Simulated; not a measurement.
## Predicting a coupling of FeGe from a short series in isotropic strain

How does one exchange coupling of FeGe follow strain? One row of the series is withheld as a test of the fit.

Method: PBEsol; plane-wave spin-polarised DFT, collinear, default PAW files, exchange couplings from one run's states.

The database entry behind the starting cell differs from later determinations by our own check (about 0.2 % short), so it need not match the best structure at ambient conditions.

In doubt: couplings from runs with rigid moments are approximate, which bears on exchange couplings and what follows from them.

## (1) The starting structure

The structure is cubic, space group P2_13 (No. 198). Conventional cell: a = 4.689 Å, b = 4.689 Å, c = 4.689 Å, α = 90.00°, β = 90.00°, γ = 90.00°. Fe has 7 Ge at 2.38 to 2.64 Å nearest. Nearest to Ge lie 7 Fe at 2.38 to 2.64 Å. Farther neighbours are not listed.

## (2) The reference run

Input file input.yaml:

```yaml
crystal:
  lattice:
    - [4.689, 0.0, 0.0]
    - [0.0, 4.689, 0.0]
    - [0.0, 0.0, 4.689]
  atoms:
    - { symbol: Fe, position: [0.135, 0.135, 0.135], spin: 1.2 }
    - { symbol: Fe, position: [0.365, 0.865, 0.635], spin: 1.2 }
    - { symbol: Fe, position: [0.635, 0.365, 0.865], spin: 1.2 }
    - { symbol: Fe, position: [0.865, 0.635, 0.365], spin: 1.2 }
    - { symbol: Ge, position: [0.842, 0.842, 0.842] }
    - { symbol: Ge, position: [0.658, 0.158, 0.342] }
    - { symbol: Ge, position: [0.342, 0.658, 0.158] }
    - { symbol: Ge, position: [0.158, 0.342, 0.658] }
magnetization:
  spin_polarized: true
kpoints:
  mp_grid: { grid: [10, 10, 10] }
  band_path:
    path:
      - [0.0, 0.0, 0.0]
      - [0.0, 0.5, 0.0]
      - [0.5, 0.5, 0.0]
      - [0.0, 0.0, 0.0]
      - [0.5, 0.5, 0.5]
      - [0.0, 0.5, 0.0]
      - [0.5, 0.5, 0.5]
    npoints: 11
hamiltonian:
  xc: pbesol
scf:
  occupations: { method: fermi_dirac, width: 0.1 }
  lower_state_search: "off"
output:
  write_bands: true
  eigenstates:
    nscf_kmesh: { grid: [10, 10, 10] }
    top_band: c120
    exchange_couplings: { magnetic: [{ species: Fe }] }
checkpoint:
  read: ground.run
```

On the command line:

```console
$ dft run input.yaml --threads 4 --pin off --max-ram 8192MiB --backend cpu --events-out ev --progress --plain --runs-dir out
```

Numbers of over 12 decimals in the logs are rounded to 6 here.

Log:

```text
[...]
k-point 0 ↑: bands = [... 56 lower, 15.7618, 15.7618, 15.7658, 15.7658, 16.3258, 16.3258, 16.3258, 18.3573, ... 11 higher]
  k-point 1 ↑: bands = [... 56 lower, 15.6806, 15.7493, 15.7713, 15.9001, 16.2181, 16.3034, 16.5393, 18.0042, ... 11 higher]
  k-point 2 ↑: bands = [... 56 lower, 15.5859, 15.7035, 15.7853, 15.9305, 16.1680, 16.2405, 16.9957, 17.7003, ... 11 higher]
  k-point 75 ↓: bands = [... 56 lower, 16.4819, 16.4819, 16.4819, 16.4819, 17.4083, 17.4083, 17.4083, 17.4083, ... 11 higher]
[key lines of the parts left out:]
SCF converged after 3 iterations
Magnetization: 4.2659 μB (62.1330 up, 57.8670 down)
Free energy (F): -34810.894847 eV
Fermi energy:    16.617872 eV
```

It took 3.7 min on 4 threads of Arm Neoverse V2, shared host; peak memory 1.8 GiB.

No rotation is typed; constrained moments failed or did not fit here, and the run fell back to rigid ones.

The state is ferromagnetic, the couplings are taken by the formula for rigid moments, and E = −Σ J_ij e_i·e_j over ordered pairs of unit vectors. The series follows the Fe–Fe pairs at 2.87 Å that are the strongest in this run. The other runs scale the cell and the atoms with it by 1 + ε, without relaxing, and converge the same order anew.

## (3) The series

| strain ε (%) | J (meV) | mean-field temperature (K) | largest moment (μB) | cheapest rotation on the mesh | gap |
| --- | --- | --- | --- | --- | --- |
| -4 | 5.264 | 265 | 0.80 | not negative | none |
| -2 | ? | ? | ? | ? | ? |
| 0 | 7.966 | 357 | 1.17 | not negative | none |
| +2 | 8.285 | 303 | 1.37 | not negative | none |

The cheapest rotation is the lowest energy of a small turn of the moments; a negative one marks a state that is not the lowest by its couplings. Wanted: J at strain ε = -2 %.

## (4) The fit

J is a net of several terms, and no law is assured; as a first guess try a power of the distance, |J| ∝ d^(−n), a straight line of ln|J| against ln(1 + ε): ln|J| = a + b ln(1 + ε), with n = −b.

| x = ln(1 + ε) | y = ln\|J\| | x − x̄ | y − ȳ | fit |
| --- | --- | --- | --- | --- |
| -0.04082 | 1.661 | -0.0338 | -0.289 | 1.684 |
| 0 | 2.075 | 0.00701 | 0.125 | 2.005 |
| 0.01980 | 2.114 | 0.0268 | 0.164 | 2.161 |

With x̄ = -0.007006 and ȳ = 1.950, least squares gives b = Σ(x − x̄)(y − ȳ)/Σ(x − x̄)² = 7.881 and a = ȳ − b x̄ = 2.005. At x = -0.02020 the line gives y = 1.846, so J = 6.34 meV.

## (5) Summary of results

```json
{
 "J predicted by the fit": "6.34 meV",
 "J of the withheld run": "7.67 meV",
 "mean-field temperature of the withheld run": "379 K",
 "largest moment of the withheld run": "1.04 μB",
 "its cheapest rotation and gap": "not negative, none"
}
```

**Reading.** The fit predicts 6.34 meV, and the withheld run gave 7.67 meV: a miss of 17 %. The line holds the rows used within 7 % of J. No exponent is read from so poor a fit.

What this leaves open: Computed site moments are counted inside spheres whose size follows the cell. Couplings at rigid moments can miss size and sign. Atoms were strained with the cell and not relaxed. Temperatures are mean-field values for classical spins, which lie above the model's own transition. The cell is a database entry; whether it is the phase that this substance takes at low temperature was not checked, so the results belong to this structure alone. The program's own search for lower states was off in the run that this rests on.

[Logs and program files are shortened in this print: banners, set-up blocks, solver, clock and traceback lines can be left out without a mark of their own.]

[Logs are printed without paths, hosts, clocks, repeated set-up lines and the standing remarks that a program may print on its own settings, such as how far it seeks lower states.]

[Hosts, paths, dates, database ids (printed as entryN), source tags and the programs' standing remarks are cut or masked in the printed files.]

[Where a cell is said to come from a database of computed structures, the database is the Materials Project.]
